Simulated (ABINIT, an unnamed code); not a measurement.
NaAsF6 (R-3), treated twice.

It takes space group R-3 (No. 148, trigonal). Conventional cell: a = 5.097 Å, b = 5.097 Å, c = 14.122 Å, α = 90.00°, β = 90.00°, γ = 120.00°. Nearest to Na lie 6 F at 2.28 Å. As has 6 F at 1.74 Å nearest. F has 1 As at 1.74 Å and 1 Na at 2.28 Å nearest. Farther neighbours and most contacts between anions are not listed.

```xyz
8
Lattice="2.5483 1.4713 4.7073 -2.5483 1.4713 4.7073 0.0000 -2.9425 4.7073" Properties=species:S:1:pos:R:3 pbc="T T T"
Na    0.0000    0.0000    7.0609
As    0.0000    0.0000    0.0000
F     0.6933   -1.7005    5.7157
F     1.1261    1.4507    5.7157
F    -1.8193    0.2499    5.7157
F    -0.6933    1.7005    8.4062
F    -1.1261   -1.4507    8.4062
F     1.8193   -0.2499    8.4062
```

The cell and positions are those that the Materials Project relaxed with its own functionals (PBE, PBE+U or r2SCAN), kept fixed.

The first (ABINIT, G0W0 on PBEsol, norm-conserving files, 2×2×2 mesh, 107 bands, screening to 114.3 eV, Godby-Needs plasmon pole) moved the gap on the mesh from 5.62 eV to 10.65 eV.

Question: What gap does the second give (ABINIT, G0W0 on PBEsol, norm-conserving files, 2×2×2 mesh, 209 bands, screening to 176.9 eV, Godby-Needs plasmon pole)?

10.46 eV, that is −0.18 eV from the first. More bands and a higher cutoff deepen the correlation part, unequally for the two edges.

In the G0W0 run levels were corrected at 2 k points alone, so a gap called «on the mesh» is the least over those, and an edge elsewhere would be missed.

The 2×2×2 mesh is coarse for this cell, which bears on the long-range parts of exchange and screening.

Measured cost of this study's runs, whether or not they are used above (ABINIT, PBEsol, NaAsF6, 8 atoms, cutoff 44 Ha), all on 4 MPI ranks of Arm Neoverse V1, shared host:

| run | k-mesh | bands | screening cutoff | frequencies | wall time |
| --- | --- | --- | --- | --- | --- |
| SCF | 6×6×6 | – | – | – | 4.2 min |
| states at fixed density | 2×2×2 | 229 | – | – | 95 s |
| screening | 2×2×2 | 107 | 4.2 Ha | plasmon pole | 46 s |
| G0W0 self-energy | 2×2×2 | 107 | 4.2 Ha | plasmon pole | 12 s |
| screening | 2×2×2 | 209 | 6.5 Ha | plasmon pole | 2.1 min |
| G0W0 self-energy | 2×2×2 | 209 | 6.5 Ha | plasmon pole | 44 s |

Each time is that of one step. Some steps read the files of earlier runs, which need not all be listed here.

[Paths, hosts, dates, memory and timing lines, banners, echoed tables and standing remarks are left out of the program output.]

[Logs are printed without paths, hosts, clocks, repeated set-up lines and the standing remarks that a program may print on its own settings, such as how far it seeks lower states.]

[Runs of the session that timed out or met a known fault of the program may be left out.]

[Hosts, paths, dates, database ids (printed as entryN), source tags and the programs' standing remarks are cut or masked in the printed files.]

[G0W0 gaps are taken among the corrected bands and points alone; a level outside them can change the order at an edge.]

[Where the unnamed code stands beside ABINIT at settings called matched, ABINIT's density can come from a denser mesh and the files from another edition; pairs whose starting gaps differed by over 0.03 eV were left out, so agreement reads better than it is.]
